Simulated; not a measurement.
## GaN (F-43m): H_N, q = −1

Wanted: the geometry of H_N at charge −1 in GaN (F-43m), and the states that it brings. We take a cell of 54 host atoms with 1 N taken out and 1 H put in.

Main program and level: unnamed code; plane-wave PAW DFT, PBE; relaxation and single points of a defect supercell at fixed charge in a uniform background.

## (1) Set-up

The cell holds 54 atoms: 27 Ga, 26 N and 1 H. Its edges and angles: a = 9.650 Å, b = 9.650 Å, c = 9.650 Å, α = 60.0°, β = 60.0°, γ = 60.0°. It derives from GaN (space group F-43m). Nearest the centre at fractional (0.417, 0.417, 0.417): H28 at 0.00 Å, Ga33 at 1.97 Å, Ga45 at 1.97 Å, Ga29 at 1.97 Å, Ga27 at 1.97 Å, N46 at 3.22 Å, N34 at 3.22 Å, N40 at 3.22 Å. The cell carries charge −1.

As a file:

```xyz
54
Lattice="0.0000 6.8233 6.8233 6.8233 0.0000 6.8233 6.8233 6.8233 0.0000" Properties=species:S:1:pos:R:3 pbc="T T T"
Ga    0.0000    0.0000    0.0000
N     1.1372    1.1372    1.1372
Ga    2.2744    2.2744    0.0000
N     3.4116    3.4116    1.1372
Ga    4.5488    4.5488    0.0000
N     5.6861    5.6861    1.1372
Ga    2.2744    0.0000    2.2744
N     3.4116    1.1372    3.4116
Ga    4.5488    2.2744    2.2744
N     5.6861    3.4116    3.4116
Ga    6.8233    4.5488    2.2744
N     7.9605    5.6861    3.4116
Ga    4.5488    0.0000    4.5488
N     5.6861    1.1372    5.6861
Ga    6.8233    2.2744    4.5488
N     7.9605    3.4116    5.6861
Ga    9.0977    4.5488    4.5488
N    10.2349    5.6861    5.6861
Ga    0.0000    2.2744    2.2744
N     1.1372    3.4116    3.4116
Ga    2.2744    4.5488    2.2744
N     3.4116    5.6861    3.4116
Ga    4.5488    6.8233    2.2744
N     5.6861    7.9605    3.4116
Ga    2.2744    2.2744    4.5488
N     3.4116    3.4116    5.6861
Ga    4.5488    4.5488    4.5488
H     5.6861    5.6861    5.6861
Ga    6.8233    6.8233    4.5488
N     7.9605    7.9605    5.6861
Ga    4.5488    2.2744    6.8233
N     5.6861    3.4116    7.9605
Ga    6.8233    4.5488    6.8233
N     7.9605    5.6861    7.9605
Ga    9.0977    6.8233    6.8233
N    10.2349    7.9605    7.9605
Ga    0.0000    4.5488    4.5488
N     1.1372    5.6861    5.6861
Ga    2.2744    6.8233    4.5488
N     3.4116    7.9605    5.6861
Ga    4.5488    9.0977    4.5488
N     5.6861   10.2349    5.6861
Ga    2.2744    4.5488    6.8233
N     3.4116    5.6861    7.9605
Ga    4.5488    6.8233    6.8233
N     5.6861    7.9605    7.9605
Ga    6.8233    9.0977    6.8233
N     7.9605   10.2349    7.9605
Ga    4.5488    4.5488    9.0977
N     5.6861    5.6861   10.2349
Ga    6.8233    6.8233    9.0977
N     7.9605    7.9605   10.2349
Ga    9.0977    9.0977    9.0977
N    10.2349   10.2349   10.2349
```

The host's dielectric constants go in as inputs: 6.00 for the electrons alone, 10.56 with the ions, computed on the host (DFPT, PBEsol, on the r2SCAN cell), and a cell off the functional's own equilibrium shifts the ionic part.

The cell's shortest repeat is 9.6 Å.

The total moment is held at 1 μB.

## (2) Geometry, PBE

Each atom starts 0.05 Å or so off its site in a random direction: a symmetric start keeps its symmetry, and would miss off-centre moves and Jahn–Teller distortions. Forces are taken at the zone centre alone. The cell holds 1 electron more than the neutral one, with a uniform background that keeps it neutral on the whole. The electron count is odd, so at least one spin is unpaired; this run locks the moment at 1 μB.

qm1_M1.relax_smeared/input.yaml

```yaml
crystal:
  lattice:
    - [0.0, 2.27442012, 2.27442012]
    - [2.27442012, 0.0, 2.27442012]
    - [2.27442012, 2.27442012, 0.0]
  atoms:
    - { symbol: Ga, position: [0.0, 0.0, 0.0] }
    - { symbol: "N", position: [0.25, 0.25, 0.25] }
  supercell: [3, 3, 3]
  defects: [{ substitution: { at: 27, symbol: H } }]
total_charge: -1
basis:
  ecutwfc: 420
  xc_grid: 2
hamiltonian:
  xc: pbe
  pseudopotentials: { kind: paw, paw: { folder: soft_1 } }
kpoints:
  mp_grid: { grid: [1, 1, 1] }
magnetization:
  spin_polarized: true
  initial_magnetization: 1
  spin_locking: { lock_magnetization: hard }
scf:
  occupations: { method: fermi_dirac, width: 0.01 }
  max_iter: 100
output:
  forces: true
  charged_corrections: { epsilon: 6.0, static_epsilon: 10.56 }
relax:
  f_tol: 0.01
  max_steps: 80
  random_displacement: { amplitude: 0.05, seed: 7823 }
checkpoint:
  write: "../qm1_M1.relax_smeared.run"
  compress: false
  write_wavefunctions: true
  write_every: 100000
```

The run is started by

```bash
> dft run input.yaml --threads 4 --pin off --max-ram 7536MiB --backend cpu --events-out ev --progress --plain --runs-dir out
```

Numbers of over 12 decimals in the logs are rounded to 6 here.

The log of the run:

```text
[... repeated set-up lines and file paths are left out, and long positions are rounded to six places ...]
Engine: dft, aarch64-unknown-linux-gnu
Pseudopotentials: kind: paw
Pseudopotential: Ga, paw, valence charge 13, recommended cutoff 420 eV (normal), soft_1/Ga.paw
Pseudopotential: N, paw, valence charge 5, recommended cutoff 420 eV (normal), soft_1/N.paw
Pseudopotential: H, paw, valence charge 1, recommended cutoff 420 eV (normal), soft_1/H.paw
Functional definition: PBE
  parameter kappa = 0.804
  parameter beta = 0.066725
  exchange = pbe_x(kappa = kappa, mu = beta*pi^2/3)
  correlation = pbe_c(beta = beta)
Crystal: 54 atoms, lattice volume = 635.339 Å³
Basis set: ecut = 420 eV, 12387 PW (Γ), exchange–correlation on 144×144×144 points (8 copies of the dense FFT grid, shifted against one another)
Bands: 296, of which v1, the nominal top of the filled ones, is band 242 counted from 1 (241 counted from 0)
Symmetry: 1 space group operations
k-points: 1
Non-local potential: Ga, projectors of the file, l = 0: 2, l = 1: 2, l = 2: 3, l = 3: 1
Non-local potential: N, projectors of the file, l = 0: 2, l = 1: 2, l = 2: 1
Non-local potential: H, projectors of the file, l = 0: 2, l = 1: 1
PAW form: soft (Blöchl's): semilocal exchange-correlation on the pseudo side does not see the compensation charge
PAW one-centre angular grid: Ga, 590 points (default); XC on 64 Gauss nodes
PAW one-centre angular grid: N, 110 points (default); XC on 64 Gauss nodes
PAW one-centre angular grid: H, 110 points (default); XC on 64 Gauss nodes
Initial density: superposition of atomic densities (chi_scale 0.1, normalization cell, long waves kept (reshape's long-wave potential 0.24 eV rms))
Starting moments: Σ|m| = 1 μB on 54 of 54 sites
Initial wavefunctions: pseudopotential atomic-orbital guess
Functional: x = pbe(κ = 0.804, μ = 0.219515), c = pbe(β = 0.066725)
SCF iter   1: F=—  HF=-112159.096770 eV  |F-HF|=—  |Δ(HF+E_count)|=         —  Δρ=5.32e-2 (↑5.14e-2 ↓5.32e-2)  dr2=6.61e1  dr2_m=8.12e-2  M=1.000 μB ∫|m|=1.051 μB  β_m=0.30  ethr=3.10e-3  ⟨swp⟩=6.0  Hψ=1950  notcnv=0  defer=6
preconditioner: auto → Resta (q_TF=auto, 2.606 Å⁻¹)  ε∞=5.0  [insulator: Δε(μ)=0.046 eV  Ē_g=16.273 eV  σ=0.010 eV  W_gap=0.82  n_scr=180 (ndim 8)  ℏωp=32.4 eV  f_vac=0.000  D(μ)=16.23/eV (n_scr^D=112)  ε∞_Penn≈5.0]
spin=Collinear: Resta preconditioning applied to the charge; magnetization (m = ρ↑ − ρ↓) channel mixes plain (no charge-response kernel on spin).
SCF iter   2: F=—  HF=-112146.241569 eV  |F-HF|=—  |Δ(HF+E_count)|=    1.29e1  Δρ=3.18e-2 (↑3.02e-2 ↓3.18e-2)  dr2=2.00e1  dr2_m=3.39e-2  M=1.000 μB ∫|m|=1.045 μB  β_m=0.47  ethr=3.10e-3  ⟨swp⟩=2.0  Hψ=825  notcnv=0  defer=87
SCF iter   3: F=—  HF=-112142.037604 eV  |F-HF|=—  |Δ(HF+E_count)|=    4.20e0  Δρ=1.19e-2 (↑1.15e-2 ↓1.19e-2)  dr2=2.17e0  dr2_m=5.40e-3  M=1.000 μB ∫|m|=1.064 μB  β_m=0.72  ethr=3.10e-3  ⟨swp⟩=3.0  Hψ=1197  notcnv=0  defer=87
SCF iter   4: F=—  HF=-112141.812537 eV  |F-HF|=—  |Δ(HF+E_count)|=   2.25e-1  Δρ=3.96e-3 (↑3.96e-3 ↓2.40e-3)  dr2=3.42e-1  dr2_m=1.19e-2  M=1.000 μB ∫|m|=1.102 μB  β_m=0.64  ethr=4.49e-4  ⟨swp⟩=3.0  Hψ=772  notcnv=0  defer=89
SCF iter   5: F=—  HF=-112141.774910 eV  |F-HF|=—  |Δ(HF+E_count)|=   3.76e-2  Δρ=2.35e-3 (↑2.35e-3 ↓1.70e-3)  dr2=1.08e-1  dr2_m=3.81e-3  M=1.000 μB ∫|m|=1.109 μB  β_m=0.82  ethr=7.08e-5  ⟨swp⟩=3.5  Hψ=1009  notcnv=0  defer=89
SCF iter   6: F=—  HF=-112141.822601 eV  |F-HF|=—  |Δ(HF+E_count)|=   4.77e-2  Δρ=4.23e-3 (↑4.23e-3 ↓1.17e-3)  dr2=2.52e-1  dr2_m=2.08e-2  M=1.000 μB ∫|m|=1.107 μB  β_m=0.61  ethr=2.25e-5  ⟨swp⟩=5.0  Hψ=1024  notcnv=0  defer=89  recentre
SCF iter   7: F=—  HF=-112141.807795 eV  |F-HF|=—  |Δ(HF+E_count)|=   1.48e-2  Δρ=8.86e-4 (↑8.86e-4 ↓3.12e-4)  dr2=1.09e-2  dr2_m=9.46e-4  M=1.000 μB ∫|m|=1.109 μB  β_m=0.64  ethr=2.25e-5  ⟨swp⟩=4.5  Hψ=1047  notcnv=0  defer=89
SCF iter   8: F=—  HF=-112141.808905 eV  |F-HF|=—  |Δ(HF+E_count)|=   1.11e-3  Δρ=5.02e-4 (↑5.02e-4 ↓1.24e-4)  dr2=2.87e-3  dr2_m=3.47e-4  M=1.000 μB ∫|m|=1.108 μB  β_m=0.82  ethr=2.25e-6  ⟨swp⟩=3.5  Hψ=687  notcnv=0  defer=89
SCF iter   9: F=—  HF=-112141.809327 eV  |F-HF|=—  |Δ(HF+E_count)|=   4.23e-4  Δρ=3.07e-4 (↑3.07e-4 ↓9.99e-5)  dr2=1.39e-3  dr2_m=1.08e-4  M=1.000 μB ∫|m|=1.107 μB  β_m=0.76  ethr=5.94e-7  ⟨swp⟩=2.5  Hψ=965  notcnv=0  defer=89
SCF iter  10: F=—  HF=-112141.809725 eV  |F-HF|=—  |Δ(HF+E_count)|=   3.98e-4  Δρ=2.82e-4 (↑2.82e-4 ↓3.35e-5)  dr2=1.04e-3  dr2_m=1.07e-4  M=1.000 μB ∫|m|=1.106 μB  β_m=0.86  ethr=2.89e-7  ⟨swp⟩=2.0  Hψ=1011  notcnv=0  defer=89
SCF iter  11: F=—  HF=-112141.809746 eV  |F-HF|=—  |Δ(HF+E_count)|=   2.03e-5  Δρ=1.88e-4 (↑1.88e-4 ↓4.50e-5)  dr2=4.65e-4  dr2_m=4.76e-5  M=1.000 μB ∫|m|=1.106 μB  β_m=0.93  ethr=2.15e-7  ⟨swp⟩=2.0  Hψ=668  notcnv=0  defer=89
SCF iter  12: F=—  HF=-112141.809791 eV  |F-HF|=—  |Δ(HF+E_count)|=   4.56e-5  Δρ=2.40e-4 (↑2.40e-4 ↓4.14e-5)  dr2=7.79e-4  dr2_m=7.22e-5  M=1.000 μB ∫|m|=1.106 μB  β_m=0.32  ethr=9.63e-8  ⟨swp⟩=2.0  Hψ=988  notcnv=0  defer=89
SCF iter  13: F=—  HF=-112141.809777 eV  |F-HF|=—  |Δ(HF+E_count)|=   1.39e-5  Δρ=5.28e-5 (↑5.28e-5 ↓3.03e-5)  dr2=3.87e-5  dr2_m=3.69e-6  M=1.000 μB ∫|m|=1.106 μB  β_m=0.65  ethr=9.63e-8  ⟨swp⟩=3.5  Hψ=999  notcnv=0  defer=89
SCF iter  14: F=—  HF=-112141.809795 eV  |F-HF|=—  |Δ(HF+E_count)|=   1.81e-5  Δρ=9.45e-5 (↑9.45e-5 ↓1.79e-5)  dr2=1.07e-4  dr2_m=1.22e-5  M=1.000 μB ∫|m|=1.106 μB  β_m=0.65  ethr=8.02e-9  ⟨swp⟩=3.0  Hψ=1044  notcnv=0  defer=89
SCF iter  15: F=—  HF=-112141.809799 eV  |F-HF|=—  |Δ(HF+E_count)|=   3.10e-6  Δρ=1.33e-5 (↑1.33e-5 ↓9.61e-6)  dr2=3.26e-6  dr2_m=2.43e-7  M=1.000 μB ∫|m|=1.106 μB  β_m=0.68  ethr=8.02e-9  ⟨swp⟩=4.5  Hψ=1303  notcnv=0  defer=89
SCF iter  16: F=—  HF=-112141.809800 eV  |F-HF|=—  |Δ(HF+E_count)|=   1.06e-6  Δρ=2.39e-5 (↑2.39e-5 ↓6.60e-6)  dr2=5.72e-6  dr2_m=9.12e-7  M=1.000 μB ∫|m|=1.106 μB  β_m=0.68  ethr=5.18e-10  ⟨swp⟩=4.0  Hψ=1606  notcnv=0
SCF iter  17: F=—  HF=-112141.809805 eV  |F-HF|=—  |Δ(HF+E_count)|=   5.07e-6  Δρ=1.49e-5 (↑1.49e-5 ↓2.52e-6)  dr2=2.33e-6  dr2_m=3.49e-7  M=1.000 μB ∫|m|=1.106 μB  β_m=0.84  ethr=5.18e-10  ⟨swp⟩=2.0  Hψ=1910  notcnv=0
SCF iter  18: F=—  HF=-112141.809806 eV  |F-HF|=—  |Δ(HF+E_count)|=   9.63e-7  Δρ=8.94e-6 (↑8.94e-6 ↓1.41e-6)  dr2=8.53e-7  dr2_m=1.25e-7  M=1.000 μB ∫|m|=1.106 μB  β_m=0.92  ethr=4.83e-10  ⟨swp⟩=4.0  Hψ=1688  notcnv=0
SCF iter  19: F=—  HF=-112141.809806 eV  |F-HF|=—  |Δ(HF+E_count)|=   5.38e-7  Δρ=3.86e-6 (↑3.86e-6 ↓8.19e-7)  dr2=1.72e-7  dr2_m=2.24e-8  M=1.000 μB ∫|m|=1.106 μB  β_m=0.88  ethr=1.77e-10  ⟨swp⟩=4.0  Hψ=1688  notcnv=0
[...]
relax step   8: F+E_penalty+E_count = -112143.98643941 eV  Δ(F+E_penalty+E_count) = -7.120e-2 eV  max|allowed force component| = 2.028e-1 eV/Å  Δτ_max = 0.1951 Å  (7 SCF iters, dr2 threshold 6.19e-6 eV, accepted)
relax step   9: F+E_penalty+E_count = -112144.05570573 eV  Δ(F+E_penalty+E_count) = -6.927e-2 eV  max|allowed force component| = 2.576e-1 eV/Å  Δτ_max = 0.1952 Å  (7 SCF iters, dr2 threshold 4.11e-5 eV, accepted)
relax step  10: F+E_penalty+E_count = -112144.07089010 eV  Δ(F+E_penalty+E_count) = -1.518e-2 eV  max|allowed force component| = 2.259e-1 eV/Å  Δτ_max = 0.1960 Å  (6 SCF iters, dr2 threshold 6.63e-5 eV, accepted)
relax step  11: F+E_penalty+E_count = -112144.05197356 eV  Δ(F+E_penalty+E_count) = +1.892e-2 eV  max|allowed force component| = 4.931e-1 eV/Å  Δτ_max = 0.2000 Å  (6 SCF iters, dr2 threshold 3.92e-5 eV, rejected (line search))
relax step  12: F+E_penalty+E_count = -112144.09277775 eV  Δ(F+E_penalty+E_count) = -2.189e-2 eV  max|allowed force component| = 8.697e-2 eV/Å  Δτ_max = 0.0580 Å  (8 SCF iters, accepted)
relax step  13: F+E_penalty+E_count = -112144.09676298 eV  Δ(F+E_penalty+E_count) = -3.985e-3 eV  max|allowed force component| = 2.278e-2 eV/Å  Δτ_max = 0.0461 Å  (6 SCF iters, dr2 threshold 1.12e-6 eV, accepted)
relax step  14: F+E_penalty+E_count = -112144.09705637 eV  Δ(F+E_penalty+E_count) = -2.934e-4 eV  max|allowed force component| = 1.391e-2 eV/Å  Δτ_max = 0.0172 Å  (6 SCF iters, accepted)
SCF iter   1: F=—  HF=-112144.096987 eV  |F-HF|=—  |Δ(HF+E_count)|=         —  Δρ=2.91e-4 (↑2.71e-4 ↓2.91e-4)  dr2=1.19e-3  dr2_m=4.51e-6  M=1.000 μB ∫|m|=1.142 μB  β_m=0.30  ethr=2.62e-6  ⟨swp⟩=6.0  Hψ=1652  notcnv=0  defer=55
SCF iter   2: F=—  HF=-112144.096868 eV  |F-HF|=—  |Δ(HF+E_count)|=   1.19e-4  Δρ=2.09e-4 (↑1.94e-4 ↓2.09e-4)  dr2=6.10e-4  dr2_m=2.63e-6  M=1.000 μB ∫|m|=1.142 μB  β_m=0.65  ethr=2.46e-7  ⟨swp⟩=1.0  Hψ=682  notcnv=0  defer=56
SCF iter   3: F=—  HF=-112144.096748 eV  |F-HF|=—  |Δ(HF+E_count)|=   1.20e-4  Δρ=3.40e-5 (↑3.40e-5 ↓3.36e-5)  dr2=2.94e-5  dr2_m=3.94e-8  M=1.000 μB ∫|m|=1.142 μB  β_m=0.61  ethr=1.26e-7  ⟨swp⟩=2.0  Hψ=926  notcnv=0  defer=56
SCF iter   4: F=—  HF=-112144.097128 eV  |F-HF|=—  |Δ(HF+E_count)|=   3.80e-4  Δρ=1.27e-5 (↑1.16e-5 ↓1.27e-5)  dr2=3.09e-6  dr2_m=1.08e-8  M=1.000 μB ∫|m|=1.142 μB  β_m=0.79  ethr=6.08e-9  ⟨swp⟩=2.0  Hψ=970  notcnv=0  defer=56
SCF iter   5: F=—  HF=-112144.097128 eV  |F-HF|=—  |Δ(HF+E_count)|=   7.13e-8  Δρ=4.17e-6 (↑4.13e-6 ↓4.17e-6)  dr2=4.33e-7  dr2_m=4.10e-10  M=1.000 μB ∫|m|=1.142 μB  β_m=0.70  ethr=6.41e-10  ⟨swp⟩=2.0  Hψ=948  notcnv=0  defer=56
SCF iter   6: F=-112144.097128 eV  HF=-112144.097128 eV  |F-HF|=1.08e-9  |Δ(HF+E_count)|=   5.69e-8  Δρ=1.26e-6 (↑1.26e-6 ↓1.25e-6)  dr2=4.20e-8  dr2_m=5.64e-11  M=1.000 μB ∫|m|=1.142 μB  ethr=2.07e-11  ⟨swp⟩=4.0  Hψ=1568  notcnv=0
SCF 15 converged in 6 iterations: F = -112144.097128 eV  dr2 = 4.20e-8
relax step  15: F+E_penalty+E_count = -112144.09712802 eV  Δ(F+E_penalty+E_count) = -7.165e-5 eV  max|allowed force component| = 6.676e-3 eV/Å  Δτ_max = 0.0172 Å  (6 SCF iters, accepted)
NSCF: frozen V_eff on 1 k-points
the band table was solved once a step of the walk had ended and its energy, with any forces and stress, was formed, with the checks that follow a solve (2077 applications of the Hamiltonian). They found nothing against the state; [...]
SCF converged after 6 iterations
Stability checked in part: among states of this total moment the steps that led to this state did not find it unstable. No probe was made; neither looks for a lower state of another moment (fixed_total_moment; see scf.lower_state_search)
Magnetization: 1.0000 μB (242.0000 up, 241.0000 down)
Absolute magnetization: 1.0803 μB (∫|ρ↑−ρ↓|, with the PAW one-centre terms)
Spin contamination: 0.0004 ħ² per cell (⟨S²⟩ above its minimum at these occupations)
Per-site moments (μB) at R_I (Å): [(0.00482768, 0.811806), (0.014329, 0.809202), (0.00161832, 0.804511), [... 51 left out ...]
Free energy (F): -112144.097128 eV
Harris-Foulkes:  -112144.097128 eV  (|F-HF|=1.08e-9)
Internal energy: -112144.097128 eV  (E = F + TS)
E sigma→0 (E₀):  -112144.097128 eV
Fermi energy:    11.089991 (↑ 11.705333, ↓ 10.677315) eV
--- Per-component energies (eV) ---
  E_band       = -362.724747
  E_kinetic    = 6398.127840
  E_local      = -38970.886103  (includes V_loc(G=0)·N_el)
  E_nonlocal   = -1513.022038
  E_hartree    = 24475.585245
  E_xc         = -3254.488651
  E_vxc        = -3474.291632  (∫ρ·V_xc dr)
  E_paw        = -57236.150823  (= ΣΔE_a)
  E_vpaw       = -11753.845203  (= ΣTr[D̂ρ^β])
  E_aug_tail   = 0.018033  (compensation charges beyond the density's cutoff)
  E_ewald      = -42043.280631
  E_smearing   = -0.000000  (= −TS)
  E_closure    = 0.000000  (closes the sum)
  E_deformation_potential = -17.365683  (in the stress; not in F)
  Σ components = -112144.097128   (vs F -112144.097128, Δ=0.00e0)
--- Forces (eV/Å), atoms counted from 1 ---
  atom   1  Ga     0.00056402    -0.00012610    -0.00021306
  atom   2  N      0.00032568    -0.00018190    -0.00030183
  [... 9 atoms left out ...]
  atom  12  N      0.00047709    -0.00134684     0.00307940
  [... 3 atoms left out ...]
  atom  16  N      0.00059271     0.00337362    -0.00118799
  [... 7 atoms left out ...]
  atom  24  N     -0.00103182    -0.00145602     0.00134201
  [... 2 atoms left out ...]
  atom  27  Ga    -0.00200170    -0.00216548    -0.00180882
  atom  28  H      0.00044644    -0.00011109     0.00006950
  atom  29  Ga     0.00667186     0.00016554    -0.00015002
  [... 3 atoms left out ...]
  atom  33  Ga     0.00643560    -0.00007509     0.00007809
  atom  34  N      0.00043253     0.00132325    -0.00325706
  [... 5 atoms left out ...]
  atom  40  N     -0.00100481     0.00081965     0.00022538
  [... 4 atoms left out ...]
  atom  45  Ga    -0.00197638     0.00200786     0.00212787
  [... 9 atoms left out ...]
  max |Σ_I F_I| component: 2.41e-4 eV/Å
--- Charged-cell corrections in eV (Makov–Payne, q = -1.000 e, ε = 10.560) ---
  F (periodic)     = -112144.097128  (uncorrected; the corrections below are reported, never added to it)
  E_corr1          = +0.229067  (monopole, q²α_M/2εL)
  F Makov-Payne    = -112143.868061  (F + E_corr1; no measured alignment; for a localised charge, not one spread in a band: unchecked)
  no potential alignment in this run, which stands beside a crystal: run the host's input off dft write-host-input, and read the two finished runs by dft place-levels (neither reads a slab, a wire or a sheet, whose cell leaves a vacuum)
--- Band table (eV) ---
  k-point 0 ↑: bands = ["-6.4839", "-5.9130", "-5.9075", "-5.8727", [... 288 left out ...] "18.3241", "18.3527", "18.4723", "18.5539"]
  k-point 0 ↓: bands = ["-6.4602", "-5.8988", "-5.8929", "-5.8578", [... 288 left out ...] "18.3718", "18.3997", "18.5136", "18.5961"]
--- Relaxed structure (15 steps of the walk, 14 accepted, 0 SCFs on fresh bases) ---
  F+E_penalty+E_count = -112144.09712802 eV   max|allowed force component| = 6.676e-3 eV/Å
  atoms:
    - { symbol: Ga, position: [0.002686, -0.002564, -0.003236] }
    - { symbol: N, position: [0.084840, 0.081516, 0.080839] }
    [... 9 atoms left out ...]
    - { symbol: N, position: [0.076919, 0.412079, 0.754957] }
    [... 3 atoms left out ...]
    - { symbol: N, position: [0.076917, 0.755635, 0.411398] }
    [... 7 atoms left out ...]
    - { symbol: N, position: [0.416739, 0.087371, 0.746030] }
    [... 2 atoms left out ...]
    - { symbol: Ga, position: [0.350793, 0.331024, 0.330355] }
    - { symbol: H, position: [0.311850, 0.521932, 0.521252] }
    - { symbol: Ga, position: [0.323585, 0.336495, 0.683217] }
    [... 3 atoms left out ...]
    - { symbol: Ga, position: [0.323583, 0.683900, 0.335813] }
    - { symbol: N, position: [0.422927, 0.755636, 0.411400] }
    [... 5 atoms left out ...]
    - { symbol: N, position: [0.750905, 0.080395, 0.414587] }
    [... 4 atoms left out ...]
    - { symbol: Ga, position: [0.654706, 0.331029, 0.330350] }
    [... 9 atoms left out ...]
```

Run time: 3 min. Hardware: 4 threads of Arm Neoverse V1, shared host; peak memory 1.5 GiB; 12 min of CPU time.

Step by step:

```
step  energy less that of the first step (eV)  largest force component (eV/Å)
   1                                   0.0000                          1.4703
   2                                  -1.2193                          0.9256
   3                                  -1.6786                          0.5610
   4                                  -1.8771                          0.5787
   5                                  -1.9662                          0.4776
   6                                  -2.0364                          0.1938
   7                                  -2.1054                          0.1939
   8                                  -2.1766                          0.2028
   9                                  -2.2459                          0.2576
  10                                  -2.2611                          0.2259
  11                                  -2.2422                          0.4931
  12                                  -2.2830                          0.0870
  13                                  -2.2870                          0.0228
  14                                  -2.2872                          0.0139
  15                                  -2.2873                          0.0067
```

Relaxation step 11 was tried and not accepted.

The atoms that moved most (Å, from the sites as typed, ahead of the random displacement, the mean shift of all atoms taken out):

```
atom      dx      dy      dz  length
 H28   1.430   0.000   0.000   1.430
Ga33   0.132  -0.048   0.048   0.149
Ga29   0.132   0.048  -0.048   0.149
Ga45  -0.038  -0.100  -0.100   0.147
Ga27  -0.038   0.100   0.100   0.147
 N10  -0.051   0.048   0.048   0.085
 N46  -0.051  -0.048  -0.048   0.085
 N16   0.000  -0.078  -0.008   0.079
```

The largest force component ends at 0.0067 eV/Å, within the tolerance of 0.01 eV/Å. The energy fell by 2.29 eV, counted from the randomly displaced start.

Neighbours of H28 at the end:

```
atom  distance (Å)
Ga29         1.684
Ga33         1.684
 N34         2.500
 N12         2.500
 N30         2.500
 N16         2.500
Ga35         2.533
Ga17         2.533
```

(Part 1 of 3 ends here.)

[Logs are printed without paths, hosts, clocks, repeated set-up lines and the standing remarks that a program may print on its own settings, such as how far it seeks lower states.]

[Hosts, paths, dates, database ids (printed as entryN), source tags and the programs' standing remarks are cut or masked in the printed files.]

[A defect's name tells the site on which it was built; relaxed atoms can leave that site.]

[For some hosts the program warned that the k-mesh of the response run may be too coarse for force constants and the static dielectric constant; such warnings are not shown here.]
